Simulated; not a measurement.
# Angle-resolved view of the (110) face of bcc K (4-atom slab), part 2 of 2

Aim: the bands that angle-resolved photoemission would see on the (110) face of bcc K (4-atom slab), and the vacuum level.

DFT, PBE, plane-wave PAW, default files, scalar-relativistic.

So far. Step 2 (The crystal that the slab is cut from): At the Fermi level the DOS is 0.77 states/eV a cell, and on the broadened curves K 4s holds 89 % of the total there.

### Step 4. Layer-resolved bands, DOS and potential

This is the main run. States are solved along the surface zone's path and weighed by where they lie along the normal, since photoemission sees the top layers.

Contents of input.yaml:

```yaml
crystal:
  lattice:
    - [4.5249827348, 0.0, 0.0]
    - [-6.033310313, 4.2661946354, 0.0]
    - [0.0, 0.0, 24.0838987951]
  atoms:
    - { symbol: K, position: [1.0, 1.0, 0.730110143] }
    - { symbol: K, position: [1.0, 0.5, 0.576703381] }
    - { symbol: K, position: [1.0, 1.0, 0.423296619] }
    - { symbol: K, position: [1.0, 0.5, 0.269889857] }
kpoints:
  mp_grid: { grid: [14, 14, 1] }
scf:
  occupations: { method: fermi_dirac, width: 0.05 }
  n_extra_bands: 8
hamiltonian:
  xc: pbe
  pseudopotentials: { kind: paw }
output:
  forces: true
  write_potential: true
  volumetric_format: []
  efg: { contact_densities: true }
  dos:
    projected: true
    de: 0.05
    e_range: [-30, 12]
    method: { smearing: { sigma: 0.15, scheme: gaussian } }
  eigenstates:
    kpoints:
      - [0.5, 0.0, 0.0]
      - [0.45833333, 0.0, 0.0]
      - [0.41666667, 0.0, 0.0]
      - [0.375, 0.0, 0.0]
      - [0.33333333, 0.0, 0.0]
      - [0.29166667, 0.0, 0.0]
      # [... 32 more points ...]
      - [0.05, 0.05, 0.0]
      - [0.025, 0.025, 0.0]
    e_range: [-8.0, 4.0]
    unfold:
      supercell_matrix: [[1, 0, 0], [0, 1, 0], [0, 0, 1]]
      layers:
        axis: 3
        edges: [0.103804, 0.346593, 0.461648, 0.538352, 0.653407, 0.896196]
```

The run is started by

```bash
$ dft run input.yaml --threads 2 --pin off --max-ram 4096MiB --backend cpu --events-out ev --progress --plain --runs-dir out
```

Numbers of over 12 decimals in the logs are rounded to 6 here.

Log:

```text
[...]
Crystal: 4 atoms, lattice volume = 464.927 Å³
Basis set: ecut = 420 eV, 9121 PW (Γ), exchange–correlation on 64×100×324 points (8 copies of the dense FFT grid, shifted against one another)
Bands: 26, of which v1, the nominal top of the filled ones, is band 18 counted from 1 (17 counted from 0)
Symmetry: 8 space group operations
[...]
k-points: 57 of 196
[...]
SCF iter   1: F=—  HF=-6150.892171 eV  |F-HF|=—  |Δ(HF+E_count)|=         —  Δρ=7.00e-4  dr2=1.20e-1  ethr=1.77e-3  ⟨swp⟩=8.8  Hψ=8400  notcnv=0  defer=14
[...]
SCF iter   7: F=-6150.885330 eV  HF=-6150.885330 eV  |F-HF|=2.13e-9  |Δ(HF+E_count)|=   3.77e-9  Δρ=8.45e-7  dr2=1.51e-8  ethr=2.78e-10  ⟨swp⟩=14.6  Hψ=10110  notcnv=0
SCF 1 converged in 7 iterations: F = -6150.885330 eV  dr2 = 1.51e-8
[...]
SCF converged after 7 iterations
Free energy (F): -6150.885330 eV
[...]
Internal energy: -6150.858264 eV  (E = F + TS)
E sigma→0 (E₀):  -6150.871797 eV
Entropy (-TS):   -0.027066 eV (-6.766 meV/atom)
Fermi energy:    0.301160 eV
[...]
--- Forces (eV/Å), atoms counted from 1 ---
  atom   1  K      0.00000000     0.00000000     0.00485013
  atom   2  K      0.00000000     0.00000000     0.00886720
  atom   3  K     -0.00000000    -0.00000000    -0.00886720
  atom   4  K     -0.00000000    -0.00000000    -0.00485013
  max |Σ_I F_I| component: 8.67e-19 eV/Å
[...]
atom   1  K  V_zz =    +0.639765   η = 0.1965   by run symmetry: allowed
            electrostatic potential = -2056.458471 V   contact ρ = 34771.544859 e/Å³
  atom   2  K  V_zz =    -0.113943   η = 0.1572   by run symmetry: allowed
            electrostatic potential = -2056.674480 V   contact ρ = 34771.150562 e/Å³
  atom   3  K  V_zz =    -0.113943   η = 0.1572   by run symmetry: allowed
            electrostatic potential = -2056.674480 V   contact ρ = 34771.150562 e/Å³
  atom   4  K  V_zz =    +0.639765   η = 0.1965   by run symmetry: allowed
            electrostatic potential = -2056.458471 V   contact ρ = 34771.544859 e/Å³
--- Band table (eV; the first three rows and the last of 57) ---
  k-point 0: bands = [... 14 lower, -15.2492, -15.2492, -1.7664, -1.3926, -0.7703, 0.0213, 0.9288, 1.6002, ... 4 higher]
  k-point 1: bands = [... 14 lower, -15.2507, -15.2506, -1.7179, -1.3451, -0.7239, 0.0665, 0.9588, 1.6375, ... 4 higher]
  k-point 2: bands = [... 14 lower, -15.2538, -15.2523, -1.5736, -1.2037, -0.5863, 0.2005, 1.0481, 1.7460, ... 4 higher]
  k-point 56: bands = [... 14 lower, -15.2820, -15.2575, 0.8829, 1.0706, 1.2483, 1.2648, 1.6210, 1.7211, ... 4 higher]
```

Run time: 30 s. Hardware: 2 threads of Arm Neoverse V1, shared host; peak memory 0.95 GiB.

This step gave:

* free energy: -6150.8853 eV
* energy at zero smearing: -6150.8718 eV
* smearing term TS: 0.02707 eV
* Fermi energy: 0.3012 eV
* share of occupied states in no projected shell: 0.0047 of the occupied states in the window
* DOS at the Fermi level: 3.325 states/eV/cell
* work function, upper face: 2.397 eV
* work function, lower face: 2.397 eV

A(k,E), total over k along the path and E. Zero: Fermi level.

Values in eV⁻¹, 12 rows by 16 columns, each cell a mean:
```
4.11 4.79 2.72 1.77 1.79 2.48 3.05 3.35 2.43 3.14 3.70 3.03 1.73 1.84 2.03 3.13
4.11 3.18 1.53 1.31 1.31 1.70 3.41 2.95 1.49 1.73 3.53 1.81 1.31 1.33 1.42 3.06
0.41 1.11 1.50 1.20 1.20 1.43 2.67 2.22 1.75 1.95 1.69 1.62 1.23 1.18 1.30 2.30
0.11 0.23 1.63 1.34 1.32 1.76 0.47 0.75 1.54 0.87 0.22 1.52 1.42 1.28 1.68 0.87
0.05 0.07 0.64 1.84 1.86 0.80 0.10 0.10 0.15 0.10 0.07 0.40 1.76 1.84 1.27 0.13
0.03 0.04 0.09 0.42 0.44 0.10 0.05 0.05 0.05 0.05 0.04 0.07 0.31 0.55 0.15 0.05
0.02 0.02 0.04 0.07 0.07 0.04 0.03 0.03 0.03 0.03 0.03 0.04 0.06 0.08 0.05 0.03
0.02 0.02 0.02 0.03 0.03 0.02 0.02 0.02 0.02 0.02 0.02 0.02 0.03 0.04 0.03 0.02
0.01 0.01 0.02 0.02 0.02 0.02 0.01 0.01 0.01 0.01 0.01 0.02 0.02 0.02 0.02 0.01
0.01 0.01 0.01 0.01 0.01 0.01 0.01 0.01 0.01 0.01 0.01 0.01 0.01 0.01 0.01 0.01
0.01 0.01 0.01 0.01 0.01 0.01 0.01 0.01 0.01 0.01 0.01 0.01 0.01 0.01 0.01 0.01
0.01 0.01 0.01 0.01 0.01 0.01 0.01 0.01 0.01 0.01 0.01 0.01 0.01 0.01 0.01 0.01
```
Columns: k along the path (Å⁻¹) from 0 to 4.53 (not evenly spaced); rows upwards: E (eV) from -7.7 to 1.92.

A(k,E), top over k along the path and E. Zero: Fermi level.

Ten even steps from '_' (0.00 eV⁻¹) to '@' (1.53 eV⁻¹), each cell a mean:
```
**++**@@++--::::::--==++##**++==--==@@##**++--::::::::==++**
##@@@@++--::------::==##==**##==----++****==::------::--**++
%%##**--::--::::::----++****==--------**++--::--::::--::==**
::..::--::::..::....::==##++--::::----++==::::..::::..::--**
______----::::..::::::--====----------::----::::....::::--==
______..--::..::..::--::__..--------..__..--::..::::..----..
________::----::------..______......______::----::------::__
________..--::::::--..______________________----::::--::____
__________..------..________________________..::----::______
____________......______________________________....________
____________________________________________________________
____________________________________________________________
____________________________________________________________
____________________________________________________________
____________________________________________________________
____________________________________________________________
____________________________________________________________
____________________________________________________________
____________________________________________________________
____________________________________________________________
____________________________________________________________
____________________________________________________________
```
Columns: k along the path (Å⁻¹) from 0 to 4.53 (not evenly spaced); rows upwards: E (eV) from -7.7 to 1.92.

A(k,E), middle over k along the path and E. Zero: Fermi level.

Values in eV⁻¹, 12 rows by 16 columns, each cell a mean:
```
0.55 0.67 0.29 0.11 0.11 0.26 0.28 0.37 0.27 0.33 0.42 0.33 0.12 0.12 0.18 0.33
0.52 0.45 0.13 0.14 0.14 0.16 0.45 0.38 0.10 0.21 0.48 0.18 0.14 0.14 0.13 0.38
0.06 0.15 0.19 0.06 0.06 0.17 0.38 0.28 0.24 0.23 0.25 0.21 0.07 0.06 0.12 0.32
0.01 0.04 0.20 0.20 0.20 0.21 0.07 0.13 0.23 0.15 0.03 0.19 0.20 0.20 0.20 0.13
0.01 0.01 0.10 0.20 0.20 0.12 0.01 0.01 0.02 0.01 0.01 0.07 0.21 0.18 0.18 0.02
0.00 0.01 0.01 0.07 0.07 0.01 0.01 0.01 0.01 0.01 0.01 0.01 0.05 0.09 0.02 0.01
0.00 0.00 0.00 0.01 0.01 0.01 0.00 0.00 0.00 0.00 0.00 0.00 0.01 0.01 0.01 0.00
0.00 0.00 0.00 0.00 0.00 0.00 0.00 0.00 0.00 0.00 0.00 0.00 0.00 0.00 0.00 0.00
0.00 0.00 0.00 0.00 0.00 0.00 0.00 0.00 0.00 0.00 0.00 0.00 0.00 0.00 0.00 0.00
0.00 0.00 0.00 0.00 0.00 0.00 0.00 0.00 0.00 0.00 0.00 0.00 0.00 0.00 0.00 0.00
0.00 0.00 0.00 0.00 0.00 0.00 0.00 0.00 0.00 0.00 0.00 0.00 0.00 0.00 0.00 0.00
0.00 0.00 0.00 0.00 0.00 0.00 0.00 0.00 0.00 0.00 0.00 0.00 0.00 0.00 0.00 0.00
```
Columns: k along the path (Å⁻¹) from 0 to 4.53 (not evenly spaced); rows upwards: E (eV) from -7.7 to 1.92.

Peaks of A(k,E) at the labelled points: for each region the eleven nearest the zero at most, each over 6 % of that point's highest, and the highest may be left out; weight and spread sum the levels within three half widths or 0.3 eV, so near peaks share levels. Peaks of the spectral function, the first 40 of 58 rows:

| point | weight on | E (eV) | A (1/eV) | weight near the peak | rms spread of levels (eV) |
| --- | --- | --- | --- | --- | --- |
| (½,0) | total | 0.94 | 6.085 | 5 | 0.245 |
| (½,0) | total | 1.38 | 5.204 | 5 | 0.271 |
| (½,0) | total | 2.02 | 4.658 | 3 | 0.184 |
| (½,0) | top | 0.96 | 1.673 | 1.122 | 0.217 |
| (½,0) | top | 1.4 | 1.405 | 0.997 | 0.24 |
| (½,0) | top | 2.02 | 1.805 | 0.99 | 0.145 |
| (½,0) | middle | 0.74 | 0.73 | 0.444 | 0.105 |
| (½,0) | middle | 1.34 | 0.958 | 0.558 | 0.145 |
| Γ | total | -2.06 | 2.504 | 2 | 0.187 |
| Γ | total | -1.7 | 2.584 | 2 | 0.187 |
| Γ | total | -1.08 | 2.394 | 1 | 0 |
| Γ | total | -0.28 | 2.334 | 1 | 0 |
| Γ | total | 0.62 | 2.364 | 1 | 0 |
| Γ | total | 1.3 | 2.478 | 1 | 0 |
| Γ | total | 1.82 | 2.449 | 1 | 0 |
| Γ | top | -2.04 | 0.449 | 0.492 | 0.172 |
| Γ | top | -1.7 | 0.817 | 0.492 | 0.172 |
| Γ | top | -1.08 | 0.758 | 0.322 | 0 |
| Γ | top | -0.28 | 0.597 | 0.252 | 0 |
| Γ | top | 0.62 | 0.721 | 0.309 | 0 |
| Γ | top | 1.3 | 0.782 | 0.33 | 0 |
| Γ | top | 1.8 | 0.468 | 0.177 | 0 |
| Γ | middle | -2.06 | 0.457 | 0.217 | 0.067 |
| Γ | middle | -1.08 | 0.424 | 0.193 | 0 |
| Γ | middle | -0.28 | 0.086 | 0.028 | 0 |
| Γ | middle | 0.62 | 0.273 | 0.122 | 0 |
| Γ | middle | 1.3 | 0.104 | 0.033 | 0 |
| Γ | middle | 1.82 | 0.214 | 0.092 | 0 |
| (0,½) | total | 0.08 | 5.284 | 4 | 0.152 |
| (0,½) | total | 0.36 | 5.456 | 4 | 0.152 |
| (0,½) | total | 0.94 | 4.924 | 2 | 0 |
| (0,½) | total | 1.62 | 4.919 | 2 | 0 |
| (0,½) | top | 0.38 | 1.575 | 0.921 | 0.141 |
| (0,½) | top | 0.94 | 1.49 | 0.61 | 0 |
| (0,½) | top | 1.62 | 1.601 | 0.661 | 0 |
| (0,½) | middle | 0.08 | 0.985 | 0.466 | 0.062 |
| (0,½) | middle | 0.94 | 0.979 | 0.441 | 0 |
| (0,½) | middle | 1.62 | 0.228 | 0.064 | 0 |
| (½,½) | total | 0.08 | 5.284 | 4 | 0.152 |
| (½,½) | total | 0.36 | 5.456 | 4 | 0.152 |

The DOS has structure finer than the step of the table below, so its rows give means over 1 eV, whole bins alone (the curve runs from -17.8 to 1.73 eV). Peaks (eV: height): total -15.7: 56.4; K 4s -0.1: 3.17; K 4p* 1.6: 6.56; K 3p -15.7: 56.3.

* holds the states left over by the projection beside any projected weight of its own. Table of DOS by E, zero at the Fermi level; means over each step; values in states/eV/cell:

| E (eV) | total | K 4s | K 4p* | K 3p |
| --- | --- | --- | --- | --- |
| -17 | 0 | 0 | 0 | 0 |
| -16 | 20.7 | 0.0369 | 0 | 20.7 |
| -15 | 3.30 | 0.00558 | 0 | 3.29 |
| -14 | 0 | 0 | 0 | 0 |
| -13 | 0 | 0 | 0 | 0 |
| -12 | 0 | 0 | 0 | 0 |
| -11 | 0 | 0 | 0 | 0 |
| -10 | 0 | 0 | 0 | 0 |
| -9 | 0 | 0 | 0 | 0 |
| -8 | 0 | 0 | 0 | 0 |
| -7 | 0 | 0 | 0 | 0 |
| -6 | 0 | 0 | 0 | 0 |
| -5 | 0 | 0 | 0 | 0 |
| -4 | 0 | 0 | 0 | 0 |
| -3 | 0 | 0 | 0 | 0 |
| -2 | 0.549 | 0.542 | 0.00688 | 0 |
| -1 | 1.98 | 1.93 | 0.0534 | 0 |
| 0 | 3.21 | 2.81 | 0.404 | 0 |
| 1 | 5.34 | 1.53 | 3.80 | 0 |

Simulated valence spectra by photon energy, shown to 13 eV, since a deeper line would dwarf them at some energies; the 100 % can be that line's tail at the edge; this run's widths, added to any smearing of the DOS itself: Gaussian 0.15 eV, Lorentzian 0.2 eV. Intensity against binding energy, zero at the Fermi level; values in % of the maximum within 13 eV:

| binding energy (eV) | 21.2 eV | 100 eV | 150 eV | 1486.7 eV | 8047.8 eV |
| --- | --- | --- | --- | --- | --- |
| -1.0 | 2.20 | 4.59 | 4.70 | 3.39 | 2.52 |
| -0.5 | 5.85 | 8.27 | 8.21 | 7.06 | 6.17 |
| 0.0 | 62.2 | 62.9 | 60.1 | 62.6 | 62.1 |
| 0.5 | 95.5 | 95.8 | 90.9 | 95.8 | 96.0 |
| 1.0 | 81.1 | 81.6 | 77.5 | 82.0 | 82.3 |
| 1.5 | 55.1 | 55.8 | 53.5 | 56.7 | 56.6 |
| 2.0 | 22.2 | 24.0 | 23.6 | 24.3 | 23.5 |
| 2.5 | 3.36 | 7.09 | 7.31 | 5.31 | 3.95 |
| 3.0 | 1.44 | 5.62 | 5.94 | 3.53 | 2.02 |
| 3.5 | 0.860 | 5.43 | 5.81 | 3.13 | 1.47 |
| 4.0 | 0.582 | 5.56 | 5.99 | 3.05 | 1.24 |
| 4.5 | 0.422 | 5.87 | 6.35 | 3.12 | 1.13 |
| 5.0 | 0.322 | 6.29 | 6.83 | 3.27 | 1.10 |
| 5.5 | 0.254 | 6.83 | 7.42 | 3.50 | 1.11 |
| 6.0 | 0.206 | 7.48 | 8.14 | 3.80 | 1.15 |
| 6.5 | 0.170 | 8.26 | 9.00 | 4.17 | 1.22 |
| 7.0 | 0.143 | 9.19 | 10.0 | 4.61 | 1.32 |
| 7.5 | 0.122 | 10.3 | 11.2 | 5.16 | 1.44 |
| 8.0 | 0.105 | 11.7 | 12.7 | 5.82 | 1.60 |
| 8.5 | 0.0918 | 13.3 | 14.5 | 6.63 | 1.81 |
| 9.0 | 0.0808 | 15.4 | 16.8 | 7.63 | 2.06 |
| 9.5 | 0.0717 | 17.9 | 19.6 | 8.90 | 2.39 |
| 10.0 | 0.0640 | 21.2 | 23.1 | 10.5 | 2.80 |
| 10.5 | 0.0575 | 25.4 | 27.8 | 12.6 | 3.35 |
| 11.0 | 0.0520 | 31.1 | 34.0 | 15.5 | 4.09 |
| 11.5 | - | 39.0 | 42.7 | 19.4 | 5.12 |
| 12.0 | - | 50.3 | 55.0 | 25.0 | 6.59 |
| 12.5 | - | 67.3 | 73.7 | 33.5 | 8.82 |

Maxima picked by a test of local sharpness, so broad peaks and shoulders can be missing; peaks within 0.45 eV of a curve's cut are left out. Valence peaks, by row:

| photon energy (eV) | binding energy (eV) | height (% of the maximum within 13 eV) | main shell | its share (%) |
| --- | --- | --- | --- | --- |
| 21.2 | 0.25 | 100 | K 4s | 97.17 |
| 100 | 15.7 | 33676 | K 3p | 99.99 |
| 100 | 0.25 | 100 | K 4s | 93.36 |
| 150 | 15.7 | 36609 | K 3p | 99.99 |
| 150 | 0.25 | 95.05 | K 4s | 92.73 |
| 1487 | 15.7 | 16382 | K 3p | 99.98 |
| 1487 | 0.5 | 95.88 | K 4s | 97.37 |
| 1487 | 0.25 | 100 | K 4s | 96.98 |
| 8048 | 15.7 | 4290 | K 3p | 99.93 |
| 8048 | 0.5 | 96.12 | K 4s | 99.31 |
| 8048 | 0.25 | 100 | K 4s | 99.2 |

From the Fermi level. The planar mean, electrostatic potential by z:

| z (Å) | planar mean, electrostatic potential (eV) |
| --- | --- |
| 0.0 | 2.40 |
| 0.5 | 2.40 |
| 1.0 | 2.40 |
| 1.5 | 2.39 |
| 2.0 | 2.39 |
| 2.5 | 2.38 |
| 3.0 | 2.35 |
| 3.5 | 2.28 |
| 4.0 | 2.14 |
| 4.5 | 1.86 |
| 5.0 | 1.32 |
| 5.5 | 0.215 |
| 6.0 | -2.89 |
| 6.5 | -4.86 |
| 7.0 | -2.69 |
| 7.5 | 0.558 |
| 8.0 | 1.66 |
| 8.5 | 1.79 |
| 9.0 | 1.10 |
| 9.5 | -1.19 |
| 10.0 | -4.43 |
| 10.5 | -3.93 |
| 11.0 | -0.389 |
| 11.5 | 1.35 |
| 12.0 | 1.82 |
| 12.5 | 1.49 |
| 13.0 | 0.0490 |
| 13.5 | -3.45 |
| 14.0 | -4.67 |
| 14.5 | -1.83 |
| 15.0 | 0.889 |
| 15.5 | 1.73 |
| 16.0 | 1.73 |
| 16.5 | 0.863 |
| 17.0 | -2.02 |
| 17.5 | -4.78 |
| 18.0 | -3.48 |
| 18.5 | -0.153 |
| 19.0 | 1.19 |
| 19.5 | 1.79 |
| 20.0 | 2.11 |
| 20.5 | 2.26 |
| 21.0 | 2.34 |
| 21.5 | 2.37 |
| 22.0 | 2.39 |
| 22.5 | 2.39 |
| 23.0 | 2.40 |
| 23.5 | 2.40 |

The spectra weight each projected shell by its atomic cross section (Dirac–Hartree–Slater) and angular factor, for unpolarised light with the analyser at 45° from the beam. Broadening, on top of any smearing of the DOS itself: a Gaussian of 0.15 eV and a Lorentzian of 0.2 eV plus 0 times the binding energy (full widths), Fermi edge at 300 K. Each atom is damped by exp[−depth/(λ cos θ)], θ = 0° from the normal, λ from the universal curve. Curves are cut 10 eV under the photon energy, above any shell that the free atom's threshold puts out of reach, or at the lower edge of the window: 11.2 eV at 21.2 eV, 17.8 eV at 100 eV, 17.8 eV at 150 eV, 17.8 eV at 1486.7 eV and 17.8 eV at 8047.8 eV. A star in tables and legends marks shells that hold the states left over by the projection (0.5 % of the filled ones), a stand-in for orbitals that the files don't project on. Dipole terms alone, which is rough above 3 keV; no background, satellites or final-state effects.

Share of each shell in the spectrum's area (%), by photon energy:

| shell | 21.2 eV | 100 eV | 150 eV | 1486.7 eV | 8047.8 eV |
| --- | --- | --- | --- | --- | --- |
| K 4s | 98.3 | 0.7 | 0.6 | 1.6 | 5.8 |
| K 3p | 0.0 | 99.2 | 99.3 | 98.4 | 94.2 |
| K 4p* | 1.7 | 0.0 | 0.0 | 0.0 | 0.0 |

Cross sections used, in Mb an electron:

| shell | 21.2 eV | 100 eV | 150 eV | 1486.7 eV | 8047.8 eV |
| --- | --- | --- | --- | --- | --- |
| K 4s | 0.052 | 0.010 | 0.0058 | 9.0e-5 | 1.6e-6 |
| K 3p | - | 0.20 | 0.13 | 8.2e-4 | 3.4e-6 |
| K 4p* | 0.019 | 0.0055 | 0.0034 | 1.9e-5 | 8.1e-8 |

Regions along c: top from 15.7 to 21.6 Å, middle from 11.1 to 13.0 Å. The middle region lies between layers and holds no atom.

States with weight above 0.08 nearest the zero at (½,0) of the zone, within the window kept, -2.1 to 2.0 eV (levels that the program groups as degenerate share a row):

| E (eV) | weight, total | weight, top | weight, middle |
| --- | --- | --- | --- |
| 0.58 | 1.00 | 0.15 | 0.21 |
| 0.77 | 1.00 | 0.14 | 0.22 |
| 0.95 | 1.00 | 0.34 | 0.01 |
| 0.96 | 1.00 | 0.29 | 0.00 |
| 1.32 | 1.00 | 0.21 | 0.32 |
| 1.42 | 1.00 | 0.34 | 0.12 |
| 1.65 | 1.00 | 0.16 | 0.10 |
| 2.00 | 1.00 | 0.43 | 0.00 |

States with weight above 0.08 nearest the zero at Γ of the zone, within the window kept, -2.1 to 2.0 eV (levels that the program groups as degenerate share a row):

| E (eV) | weight, total | weight, top | weight, middle |
| --- | --- | --- | --- |
| -2.07 | 1.00 | 0.15 | 0.21 |
| -1.69 | 1.00 | 0.34 | 0.01 |
| -1.07 | 1.00 | 0.32 | 0.19 |
| -0.28 | 1.00 | 0.25 | 0.03 |
| 0.63 | 1.00 | 0.31 | 0.12 |
| 1.30 | 1.00 | 0.33 | 0.03 |
| 1.81 | 1.00 | 0.18 | 0.09 |

States with weight above 0.08 nearest the zero at (0,½) of the zone, within the window kept, -2.1 to 2.0 eV (levels that the program groups as degenerate share a row):

| E (eV) | weight, total | weight, top | weight, middle |
| --- | --- | --- | --- |
| 0.07 | 2.00 | 0.29 | 0.45 |
| 0.38 | 2.00 | 0.63 | 0.02 |
| 0.94 | 2.00 | 0.61 | 0.44 |
| 1.61 | 2.00 | 0.66 | 0.06 |

States with weight above 0.08 nearest the zero at (½,½) of the zone, within the window kept, -2.1 to 2.0 eV (levels that the program groups as degenerate share a row):

| E (eV) | weight, total | weight, top | weight, middle |
| --- | --- | --- | --- |
| 0.07 | 2.00 | 0.29 | 0.45 |
| 0.38 | 2.00 | 0.63 | 0.02 |
| 0.94 | 2.00 | 0.61 | 0.44 |
| 1.61 | 2.00 | 0.66 | 0.06 |

The largest force component on a free atom is 0.005 eV/Å, so the atoms are at rest for these settings too. At the Fermi level the DOS is 3.33 states/eV a cell, and on the broadened curves K 4s holds 90 % of the total there.

### Step 5. Results

```
work function : 2.40 eV
```

What this shows: The Fermi level of the (110) face of bcc K (4-atom slab) lies 2.40 eV below the vacuum. At 21.2 eV the valence spectrum has its highest listed peak within 10.8 eV at 0.2 eV (K 4s). At 1486.7 eV the valence spectrum has its highest listed peaks within 13 eV at 0.2 eV (K 4s) and 0.5 eV (K 4s), and the deeper K 3p line at 15.7 eV is higher still (without the spin–orbit splitting that a measurement shows). The shell named is the one with most of the intensity, cross sections included, not always the one with most states there. Small or evenly spaced maxima in the DOS and spectra can be ripples of the k-mesh or the slab's few quantum-well levels. The slab's own atoms span 11.1 Å, so bulk bands appear as a few quantum-well levels, and states of the two faces can mix.

[Logs are printed without paths, hosts, clocks, repeated set-up lines and the standing remarks that a program may print on its own settings, such as how far it seeks lower states.]

[Hosts, paths, dates, database ids (printed as entryN), source tags and the programs' standing remarks are cut or masked in the printed files.]

[Maps of the electrostatic potential energy from the program leave out the sawtooth potential of an applied field or a dipole correction, so their vacuum need not be flat; work functions include it.]
